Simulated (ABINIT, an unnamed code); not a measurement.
# Do two plane-wave codes agree on SnS2 (Berndtite-2T)?, part 2 of 2

Aim: repeat a many-body step on SnS2 (Berndtite-2T) in a second program.

ABINIT 10.8.3 and the unnamed code; PBE and many-body steps on it, plane waves. Known limits of the many-body steps: not at the basis limit; no spin-orbit coupling; coarse k mesh.

So far. Step 4 (ABINIT, norm-conserving, Godby-Needs plasmon pole): The gap on the mesh goes from 1.73 eV to 2.75 eV, a correction of +1.02 eV. Step 5 (unnamed code, norm-conserving, Godby-Needs plasmon pole): Against G0W0 in ABINIT (3×3×4 mesh, 193 bands, screening to 176.9 eV, Godby-Needs plasmon pole), the gap moves by −0.121 eV.

The database entry behind the starting cell differs from later determinations by our own check (c about 0.5 % short), so it need not match the best structure at ambient conditions.

## 6. The unnamed code, PAW, contour deformation

This step: G0W0 on PBE, plane waves, PAW.

The input, input.yaml:

```yaml
crystal:
  lattice:
    - [3.639, 0.0, 0.0]
    - [-1.8195, 3.1514664444, 0.0]
    - [0.0, 0.0, 5.868]
  atoms:
    - { symbol: Sn, position: [0.0, 0.0, 0.0] }
    - { symbol: S, position: [0.3333333333, 0.6666666667, 0.25] }
    - { symbol: S, position: [0.6666666667, 0.3333333333, 0.75] }
kpoints:
  mp_grid: { grid: [3, 3, 4] }
hamiltonian:
  xc: pbe
scf:
  occupations: { method: fixed }
gw:
  n_empty_bands: 176
  ecut_chi: 176.87
  qp_bands: [v2, c2]
  qp_kpoints: [[0.0, 0.0, 0.0], [-0.3333333333333, 0.0, 0.25]]
  screening: { model: contour_deformation }
```

The run is started by

```bash
$ dft run input.yaml --threads 8 --pin off --max-ram 14745MiB --backend cpu --events-out ev --progress --plain --runs-dir out
```

Numbers of over 12 decimals in the logs are rounded to 6 here.

The program printed:

```text
[...]
Crystal: 3 atoms, lattice volume = 67.295 Å³
Basis set: ecut = 420 eV, 1315 PW (Γ)
Bands: 17, of which v1, the nominal top of the filled ones, is band 13 counted from 1 (12 counted from 0)
Symmetry: 12 space group operations
[...]
k-points: 10 of 36
[...]
SCF iter   1: F=—  HF=-7829.080025 eV  |F-HF|=—  |Δ(HF+E_count)|=         —  Δρ=3.29e-3  dr2=8.73e-3  ethr=1.77e-3  ⟨swp⟩=5.0  Hψ=801  notcnv=0  defer=17
[...]
SCF iter   6: F=-7829.077655 eV  HF=-7829.077655 eV  |F-HF|=8.12e-10  |Δ(HF+E_count)|=   1.30e-6  Δρ=4.95e-6  dr2=1.52e-8  ethr=3.85e-10  ⟨swp⟩=5.2  Hψ=697  notcnv=0
SCF 1 converged in 6 iterations: F = -7829.077655 eV  dr2 = 1.52e-8
[...]
NSCF: frozen V_eff on 10 k-points
G₀W₀ screening: q 1/10
[... further progress lines ...]
[...]
SCF converged after 6 iterations
Free energy (F): -7829.077655 eV
[...]
Internal energy: -7829.077655 eV  (E = F + TS)
E sigma→0 (E₀):  -7829.077655 eV
Fermi energy:    6.709409 eV
[...]
--- Band table (eV; the first three rows and the last of 10) ---
  k-point 0: bands = [... 9 lower, 6.0487, 6.3323, 6.3323, 6.7094, 8.6621, 10.3259, 12.1068, 12.1068]
  k-point 1: bands = [... 9 lower, 5.9974, 5.9974, 6.4095, 6.4095, 9.3554, 10.3707, 11.9707, 11.9707]
  k-point 2: bands = [... 9 lower, 5.9607, 5.9607, 6.4726, 6.4726, 9.8200, 10.4083, 11.8431, 11.8431]
  k-point 9: bands = [... 9 lower, 2.5792, 3.0680, 6.3512, 6.3512, 9.7798, 12.0445, 12.0445, 13.7721]
--- G₀W₀: contour deformation, 6 samples at zero and on the imaginary axis and 1 off it, 36 q-points, 176 empty bands' worth ---
[...]
0    12      6.3323   -18.7253     2.2908   -15.9346  0.7302     5.8265     5.8324  root
     0    13      6.7094   -18.2466     1.9479   -15.7910  0.7452     6.1983     6.2017  root
     0    14      8.6621   -11.4905    -3.8007   -15.5890  0.7827     8.9606     8.9599  root
     0    15     10.3259    -7.5003    -4.4536   -12.2066  0.7864    10.5793    10.5787  root
     4    12      5.8718   -17.9228     2.3601   -15.0157  0.7284     5.3165     5.3249  root
     4    13      6.3003   -18.4907     2.2480   -15.7297  0.7314     5.7812     5.7872  root
     4    14      8.4253   -10.5484    -3.6382   -14.4856  0.7737     8.7251     8.7243  root
     4    15     11.5824    -7.6696    -4.5800   -12.5252  0.7759    11.8584    11.8581  root
```

It took 10 s on 8 threads of Arm Neoverse V1, shared host; peak memory 0.77 GiB.

This step gave:

```yaml
g0w0_gap_on_the_points_computed: 2.523 eV
starting_gap_on_the_mesh: 1.716 eV
z_at_the_valence_top: 0.7452
z_at_the_conduction_bottom: 0.7737
k_of_the_valence_top: 0, 0, 0
k_of_the_conduction_bottom: 0, 0.3333, 0.25
gap_by_the_linearised_equation: 2.527 eV
```

Against G0W0 in ABINIT (3×3×4 mesh, 193 bands, screening to 176.9 eV, Godby-Needs plasmon pole), the gap moves by −0.227 eV.

## 7. The unnamed code, norm-conserving, contour deformation

This step: G0W0 on PBE, plane waves, norm-conserving pseudopotentials.

input.yaml, as its differences from that of step 6:

```diff
@@ -13,2 +13,3 @@
   xc: pbe
+  pseudopotentials: { kind: nc, accuracy: stringent }
 scf:
@@ -21 +22,4 @@
   screening: { model: contour_deformation }
+  pair_densities: pseudo
+basis:
+  ecutwfc: 1034.03
```

The program printed:

```text
[...]
Crystal: 3 atoms, lattice volume = 67.295 Å³
Basis set: ecut = 1034.03 eV, 5155 PW (Γ)
Bands: 21, of which v1, the nominal top of the filled ones, is band 17 counted from 1 (16 counted from 0)
Symmetry: 12 space group operations
[...]
k-points: 10 of 36
[...]
0    18      9.5825    -9.1402    -3.7990   -13.1128  0.7811     9.7562     9.7559  root
     0    19     11.2612    -6.2963    -4.4662   -10.9669  0.7849    11.4660    11.4655  root
     4    16      6.7950   -16.0597     2.3593   -12.9966  0.7267     6.0769     6.0912  root
     4    17      7.2229   -16.4475     2.2601   -13.4978  0.7294     6.5218     6.5333  root
     4    18      9.3470    -8.9052    -3.6051   -12.6946  0.7725     9.5316     9.5313  root
     4    19     12.5184    -6.4308    -4.5859   -11.2088  0.7906    12.7093    12.7105  root
[key lines of the parts left out:]
SCF converged after 8 iterations
Free energy (F): -6628.611240 eV
Fermi energy:    7.635772 eV
```

It took 18 s on 8 threads; peak memory 1.4 GiB.

Numbers from this step:

```
G0W0 gap on the points computed : 2.606 eV
starting gap on the mesh        : 1.711 eV
k of the valence top            : 0, 0, 0
k of the conduction bottom      : 0, 0.3333, 0.25
gap by the linearised equation  : 2.613 eV
```

Against G0W0 in the unnamed code (3×3×4 mesh, 189 bands, screening to 176.87 eV, contour deformation), the gap moves by +0.083 eV.

## 8. Side by side

Times are wall times on the hardware named with each run, good to a factor of about two. A run's time includes the screening step that it read.

```
                                              run   mesh  bands  screening cutoff (eV)  DFT gap (eV)  gap on the mesh (eV)  direct (eV)  ε∞ used     time
ABINIT, norm-conserving, Godby-Needs plasmon pole  3×3×4    193                  176.9         1.733                 2.750        2.989    10.85        -
unnamed code, norm-conserving, Godby-Needs plasmon pole  3×3×4    193                 176.87         1.711                 2.629            -    10.59     16 s
                unnamed, PAW, contour deformation  3×3×4    189                 176.87         1.716                 2.523            -    10.60     10 s
    unnamed, norm-conserving, contour deformation  3×3×4    193                 176.87         1.711                 2.606            -    10.59     18 s
```

## 9. Outcome

- ABINIT, norm-conserving, Godby-Needs plasmon pole: 2.750 eV
- unnamed code, norm-conserving, Godby-Needs plasmon pole: 2.629 eV
- unnamed code, PAW, contour deformation: 2.523 eV
- unnamed code, norm-conserving, contour deformation: 2.606 eV
- known limits: not at the basis limit; no spin-orbit coupling; coarse k mesh

**Reading.** The unnamed code, norm-conserving, Godby-Needs plasmon pole lies −0.121 eV from ABINIT, norm-conserving, Godby-Needs plasmon pole; the starts differ by −0.021 eV and the shifts by −0.100 eV. The unnamed code, PAW, contour deformation lies −0.227 eV from ABINIT, norm-conserving, Godby-Needs plasmon pole; the starts differ by −0.017 eV and the shifts by −0.211 eV. The unnamed code solves the quasiparticle equation for its root while ABINIT linearises it; linearised, the unnamed code gives 2.527 eV, −0.223 eV from ABINIT. The unnamed code, norm-conserving, contour deformation lies −0.144 eV from ABINIT, norm-conserving, Godby-Needs plasmon pole; the starts differ by −0.021 eV and the shifts by −0.123 eV. The unnamed code solves the quasiparticle equation for its root while ABINIT linearises it; linearised, the unnamed code gives 2.613 eV, −0.137 eV from ABINIT. Rows with PAW differ in potentials and in the treatment of core-valence exchange; only pairs with norm-conserving files and the same frequency model test the programs themselves. The unnamed code builds its density on the GW mesh itself and its time holds the whole chain; ABINIT read a density from a denser mesh. Bands and cutoff are finite, so the gap is not at the basis limit. The miss can reach some tenths of an eV and take either sign; the mesh is an error of its own. In the G0W0 runs levels were corrected at 2 k points alone, so a gap called «on the mesh» is the least over those, and an edge elsewhere would be missed. A denser mesh or path gives a starting gap of 1.42 eV: the GW mesh misses a band edge, so its gaps are not the fundamental one. The 3×3×4 mesh is coarse for this cell (its supercell is 11 Å along the shortest edge). The RPA ε∞ on it, from the PBE start, is 6.60 and 12.58; such meshes misread the long-range screening, most where the gap is narrow. The many-body steps are scalar-relativistic: spin-orbit coupling is not in them.

[Paths, hosts, dates, memory and timing lines, banners, echoed tables and standing remarks are left out of the program output.]

[Logs are printed without paths, hosts, clocks, repeated set-up lines and the standing remarks that a program may print on its own settings, such as how far it seeks lower states.]

[Runs of the session that timed out or met a known fault of the program may be left out.]

[Hosts, paths, dates, database ids (printed as entryN), source tags and the programs' standing remarks are cut or masked in the printed files.]

[G0W0 gaps are taken among the corrected bands and points alone; a level outside them can change the order at an edge.]

[Where the unnamed code stands beside ABINIT at settings called matched, ABINIT's density can come from a denser mesh and the files from another edition; pairs whose starting gaps differed by over 0.03 eV were left out, so agreement reads better than it is.]
